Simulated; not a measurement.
# The interstitial F_i (void) in Al2O3 (R-3c) at charge −1, part 2 of 2

Aim: the structure, spin and electronic states of F_i (void) in Al2O3 (R-3c) with charge −1. The model is a cell of 80 host atoms with 1 F put in.

Plane-wave PAW DFT, PBEsol; relaxation and single points of a defect supercell at fixed charge in a uniform background.

So far: The structure; Relaxation, PBEsol.

**3. Single point on the relaxed structure**

Level of this step: plane-wave PAW DFT, PBEsol; single point of a charged defect supercell on the structure relaxed with PBEsol; PAW set soft_1.

Defect states can disperse in a cell of this size, so the energy is taken again at a 2×2×2 shifted mesh, on the relaxed structure. This run also reports how far each state near the gap is spread.

The sampling is now a 2×2×2 shifted mesh.

Contents of qm1.point/input.yaml:

```yaml
crystal:
  checkpoint: "../qm1.relax.run"
  host: checkpoint
total_charge: -1
basis:
  ecutwfc: 420
  xc_grid: 2
hamiltonian:
  xc: pbesol
  pseudopotentials: { kind: paw, paw: { folder: soft_1 }, xc_functional: pbe }
kpoints:
  mp_grid: { grid: [2, 2, 2], shift: [0.5, 0.5, 0.5] }
scf:
  occupations: { method: fermi_dirac, width: 0.01 }
  max_iter: 80
output:
  forces: true
  eigenvalues: true
  charged_corrections:
    epsilon: [3.29, 3.29, 3.26]
    static_epsilon: [9.66, 9.66, 11.75]
    defect_position: [0.494839, 0.495925, 0.009237]
  eigenstates: { localisation: true }
  populations: true
  band_densities: [{ bands: [v1, v1] }, { bands: [c1, c1] }]
  write_density: true
  write_potential: true
  volumetric_format: npy
checkpoint:
  read: "../qm1.relax.run"
  write: "../qm1.point.run"
  compress: false
  write_wavefunctions: false
  write_every: 100000
```

On the command line:

```bash
$ dft run input.yaml --threads 4 --pin off --max-ram 7536MiB --backend cpu --events-out ev --progress --plain --runs-dir out
```

Numbers of over 12 decimals in the logs are rounded to 6 here.

The program printed:

```text
[...]
crystal.checkpoint: the structure is that of <dir>, a `relax` run, at its step 6: its result, under pbesol at a charge of -1 e; 81 atoms read, 0 with a starting moment; crystal.structure_sha256 for this input is
[...]
Crystal: 81 atoms, lattice volume = 684.717 Å³
Basis set: ecut = 420 eV, 13355 PW (Γ), exchange–correlation on 144×144×144 points (8 copies of the dense FFT grid, shifted against one another)
Bands: 277, of which v1, the nominal top of the filled ones, is band 196 counted from 1 (195 counted from 0)
Symmetry: 1 space group operations
[...]
k-points: 4 of 8 (time reversal used)
[...]
SCF iter   6: F=-44617.320047 eV  HF=-44617.320047 eV  |F-HF|=1.96e-9  |Δ(HF+E_count)|=   4.29e-8  Δρ=1.21e-6  dr2=7.67e-9  ethr=2.55e-11  ⟨swp⟩=6.0  Hψ=5965  notcnv=0
SCF 1 converged in 6 iterations: F = -44617.320047 eV  dr2 = 7.67e-9
[...]
SCF converged after 6 iterations
Free energy (F): -44617.320047 eV
[...]
Internal energy: -44617.320047 eV  (E = F + TS)
E sigma→0 (E₀):  -44617.320047 eV
Fermi energy:    11.162969 eV
[...]
--- Forces (eV/Å), atoms counted from 1 ---
  atom   1  Al    -0.00034771     0.00473439     0.00578023
  atom   2  Al     0.00079291     0.00249567     0.00142121
  [... 7 atoms left out ...]
  atom  10  O     -0.00887150    -0.00512317     0.00751144
  [... 1 atom left out ...]
  atom  12  Al     0.00026847    -0.00052916    -0.00246621
  [... 15 atoms left out ...]
  atom  28  O     -0.00965084     0.00430351    -0.00776494
  [... 7 atoms left out ...]
  atom  36  O     -0.00011576     0.01231283     0.00616701
  [... 10 atoms left out ...]
  atom  47  O     -0.00023531    -0.01125870    -0.00924917
  [... 11 atoms left out ...]
  atom  59  O      0.00943236    -0.00667127     0.00759413
  [... 3 atoms left out ...]
  atom  63  Al    -0.00023586    -0.00013590     0.00297636
  [... 11 atoms left out ...]
  atom  75  O      0.01004504     0.00637643    -0.00777177
  [... 5 atoms left out ...]
  atom  81  F     -0.00103991     0.00146375    -0.00001399
  max |Σ_I F_I| component: 3.29e-6 eV/Å
[...]
F Makov-Payne    = n/a  (the rows are of the electrons' constant alone; dft place-levels tells what screens the charge)
[...]
--- Band table (eV) ---
[...]
[... further k-points left out ...]
--- Löwdin populations: 81 sites ---
  site symbol       q [e]
     0     Al      1.7529
     1     Al      1.7548
  [... 7 atoms left out ...]
     9      O      6.7796
  [... 1 atom left out ...]
    11     Al      1.7345
  [... 15 atoms left out ...]
    27      O      6.7796
  [... 7 atoms left out ...]
    35      O      6.7796
  [... 10 atoms left out ...]
    46      O      6.7796
  [... 11 atoms left out ...]
    58      O      6.7796
  [... 3 atoms left out ...]
    62     Al      1.7345
  [... 11 atoms left out ...]
    74      O      6.7796
  [... 5 atoms left out ...]
    80      F      7.4722
  spilling = 0.007947 (of n_electrons = 392.000000)
--- Band densities, each state counted as filled ---
  window                                       electrons  max residual (eV)  cut levels
  bands: [v1, v1]                               2.000000             1.7e-9           1
  bands: [c1, c1]                               2.000000             8.8e-5           0
```

Elapsed: 76 s, on 4 threads of Arm Neoverse V1, shared host; peak memory 3.6 GiB; 4.9 min of CPU time.

The column dr2 measures how far the density is from self-consistency, as an energy; F and HF (Harris–Foulkes) agree once it is small.

Under PBEsol at a 2×2×2 shifted mesh the largest force component on this structure is 0.01 eV/Å.

From eigenstates.tsv, first k-point; energies on the run's zero. The participation number counts the atoms that a state is spread over, of 81; bands count from 0.

```
spin  band  energy (eV)  occupation  participation  largest share on  share
both   190        7.439        2.00           42.4               O26   0.05
both   191        7.575        2.00           47.9               O10   0.04
both   192        7.576        2.00           47.9               O28   0.04
both   193        7.863        2.00           15.0               F81   0.13
both   194        8.308        2.00            6.4               F81   0.31
both   195        8.309        2.00            6.4               F81   0.31
both   196       14.010        0.00           79.8                O6   0.01
both   197       15.502        0.00           78.8                O6   0.02
both   198       16.529        0.00           69.8               Al4   0.02
both   199       16.608        0.00           64.3                O6   0.03
both   200       16.710        0.00           70.0              Al42   0.03
```

Under PBEsol at the first k-point of a 2×2×2 shifted mesh, the highest filled state is spread over 6 of 81 atoms, and the lowest empty one, 5.70 eV above it, is spread over 80 of 81 atoms.

Valence electrons by atom (Löwdin), nearest atoms first, with the excess over far atoms of the same element, which can also hold differences between inequivalent host sites (the log counts sites from 0):

```
atom  distance from the centre (Å)  electrons  excess
 F81                          0.07      7.472       -
Al63                          1.80      1.734  -0.018
Al12                          1.81      1.735  -0.018
 O47                          2.14      6.780   0.002
 O10                          2.14      6.780   0.001
 O28                          2.19      6.780   0.001
 O59                          2.19      6.780   0.001
 O75                          2.24      6.780   0.001
```

Smooth density of the highest filled band in the ac plane at fractional y = 0.496, through the centre, with atoms of O and F within 0.45 Å of it.

Ten steps, logarithmic in the rise over the least value, from '0' (0.0 Å⁻³) to '9' (1.0 Å⁻³), each cell a mean:
```
00000000000002697302210000000
00000000000000266402440000000
00000000000000012201563321000
00000000000000000000242432000
00000000000000000000000221000
00000000000000000000000000000
00000000000000000000000000000
00000000000000000000000000000
00000000000000000000000000000
00000000000000000000000000000
00000000000000000000000000000
00000000000000000000000000000
00000000000000000000000000000
00000000000000000000000000000
00000000000000000000000000000
00000000000000000000000000000
00000000000000000000000000000
00000000000000000000000000000
00012200000000000000000000000
00012432200000100000000000000
00002445530010000000000000000
00000114641144200000000000000
00000000331158730000000000000
00000000011048984100000000000
```
Columns run along a (10.3 Å), rows up along c (10.3 Å). Atoms in or near the plane, at fractional coordinates: O at (0.26, 0.14), O at (0.28, 0.63), O at (0.22, 0.37), O at (0.22, 0.88), O at (0.78, 0.12), O at (0.78, 0.63), O at (0.72, 0.37), O at (0.74, 0.86), F at (0.50, 0.00).

Smooth density of the lowest empty band in the ac plane at fractional y = 0.496, through the centre, with atoms of O and F within 0.45 Å of it.

Values in units of 1e-2 Å⁻³, 13 rows by 16 columns, each cell a mean:
```
0.5 0.3 0.1 0.6 0.2 0.4 0.3 0.1 0.4 0.1 0.0 0.3 0.2 0.3 0.4 0.5
0.3 0.3 0.1 1.3 1.2 0.2 0.4 0.2 0.1 0.1 0.1 0.8 1.3 0.1 0.2 0.3
0.2 0.2 0.2 0.2 0.2 0.1 0.3 0.4 0.3 0.3 0.3 0.2 0.3 0.1 0.1 0.2
0.2 0.3 0.1 0.1 0.2 0.2 0.2 0.1 0.2 0.3 0.2 0.2 0.2 0.2 0.1 0.1
0.2 0.3 0.3 0.6 1.7 0.3 0.2 0.2 0.2 0.3 0.2 0.7 1.8 0.2 0.2 0.1
0.4 0.4 0.4 0.3 1.1 0.6 0.2 0.4 0.5 0.4 0.4 0.2 1.1 0.5 0.1 0.3
0.4 0.4 0.2 0.2 0.2 0.2 0.3 0.5 0.5 0.4 0.2 0.2 0.3 0.3 0.4 0.5
0.3 0.2 0.2 1.6 0.6 0.3 0.3 0.4 0.4 0.3 0.2 1.6 0.6 0.3 0.4 0.4
0.1 0.2 0.1 0.5 0.9 0.1 0.3 0.2 0.2 0.2 0.2 0.4 0.8 0.1 0.4 0.3
0.2 0.1 0.1 0.2 0.2 0.2 0.2 0.3 0.2 0.2 0.2 0.2 0.2 0.2 0.2 0.2
0.2 0.2 0.1 0.6 0.4 0.3 0.2 0.2 0.3 0.4 0.1 0.4 0.4 0.2 0.2 0.1
0.3 0.3 0.2 0.6 1.6 0.2 0.1 0.1 0.1 0.3 0.4 0.5 2.3 0.5 0.2 0.3
0.5 0.5 0.3 0.2 0.2 0.1 0.0 0.4 0.4 0.1 0.4 0.3 0.2 0.2 0.2 0.5
```
Columns run along a (10.3 Å), rows up along c (10.3 Å). Atoms in or near the plane, at fractional coordinates: O at (0.26, 0.14), O at (0.28, 0.63), O at (0.22, 0.37), O at (0.22, 0.88), O at (0.78, 0.12), O at (0.78, 0.63), O at (0.72, 0.37), O at (0.74, 0.86), F at (0.50, 0.00).

Valence density in the ac plane at fractional y = 0.496, through the centre, with atoms of O and F within 0.45 Å of it. It is the smooth field of the valence electrons, not physical close to the nuclei.

Ten steps, logarithmic in the rise over the least value, from '_' (0 e/Å³) to '@' (12 e/Å³), each cell a mean:
```
______::--====--::......--++%%@@##==::--==--::::::......__
______..==**##**==::..__..::==**++--::--++**++--::........
::..__..--**%%%%**==::......::::::::..--++####**--::....::
::::..__..--**##**==::....::::::....__..==**####==--....::
::::....__..--====--::....::::::..______::--++++==::....::
::::........::::::::......::::::..........::::::::::....::
::::....::------::......::::::::......::------::......::::
--::....::==****++--......::----::..::--++****==::__..::--
--::::..::==**%%%%++--......::--::....--++##%%##==..__..::
..::......--++##%%##==::____..::::....::==**%%%%++--..__..
__..........::==****==::________........::--++**++--..____
____..::::::::::------::..________..::::::::::------..____
______::--====--::::::....________..--======::::::......__
______..==**##**==::..........____..--++####++--..........
::..__..--**%%%%**==::....::::..____::==##%%##++::....::::
::::..__..--**##**==::....::--::..__..::++####++--::..::::
::::........--====--::....::::::::..__..::======--......::
::::......::::::::::........::::..........::::::........::
::....::--====--::..____..::::::......::----::........::::
--::..::--++##**==::____....::::::....--++****==......::--
--::....--++##%%##==........::::::....--++##%%##==..__..::
..::....::--**####++::::--==--::......::==**%%%%++--..__..
__........::--==++==----++####++--......::--++**++--..____
____..::::::::::::--::::++%%@@@@**--..::::::::------..____
```
Columns run along a (10.3 Å), rows up along c (10.3 Å). Atoms in or near the plane, at fractional coordinates: O at (0.26, 0.14), O at (0.28, 0.63), O at (0.22, 0.37), O at (0.22, 0.88), O at (0.78, 0.12), O at (0.78, 0.63), O at (0.72, 0.37), O at (0.74, 0.86), F at (0.50, 0.00).

From the caveats of place-levels on the PBEsol run of this state at a 2×2×2 shifted mesh, each cut to its opening words:

- charge −1: it parts from the run at its places by a charge that spreads by about 1.8 Å along one vector (1.4 Å or more is wide), by its potential at epsilon [3.29, 3.29, [...]
- charge −1: its displacements don't fall off away from the defect: farther atoms stand 0.017 Å off the host's places

**4. Outcome**

- charge: −1
- total moment: none, the run has no spin polarisation
- energy gained in the first finished relaxation of this state as set up: 5.54 eV, from the start as set up
- largest displacement from the places given at the start: 0.21 Å
- neighbours of F81: Al 1.80, Al 1.80, O 2.19, O 2.19, O 2.19, O 2.19, O 2.19, O 2.19 Å
- highest filled state at the first k-point: spread over 6 of 81 atoms
- lowest empty state at the first k-point: 5.70 eV above it, spread over 80 of 81 atoms

In words: At charge −1 the cell relaxes by 5.54 eV from its start (a figure that depends in part on that start) in its first finished relaxation; after the last one (PBEsol) atoms stand up to 0.21 Å from the places given at the start; at the first k-point the highest filled state is spread over 6 of 81 atoms and the lowest empty one lies 5.70 eV above it. place-levels (PBEsol) holds charge −1 at 0 μB, and puts (0/−1) at 0.98 eV above the valence top, with a gap of 6.04 eV. The energy fell by 5.536 eV from the randomly displaced start; against the sites as typed, O47 ends farthest off, by 0.21 Å, once the mean shift is taken out. Against a neutral run at the same places, place-levels reads the difference in charge as wide (1.78 Å where it is widest against the cell, wide from 1.36 Å); the carrier so read can be that of either run. Keep in mind: PBEsol makes the gap too small and tends to spread out bound carriers.

[Logs are printed without paths, hosts, clocks, repeated set-up lines and the standing remarks that a program may print on its own settings, such as how far it seeks lower states.]

[Hosts, paths, dates, database ids (printed as entryN), source tags and the programs' standing remarks are cut or masked in the printed files.]

[A defect's name tells the site on which it was built; relaxed atoms can leave that site.]

[For some hosts the program warned that the k-mesh of the response run may be too coarse for force constants and the static dielectric constant; such warnings are not shown here.]
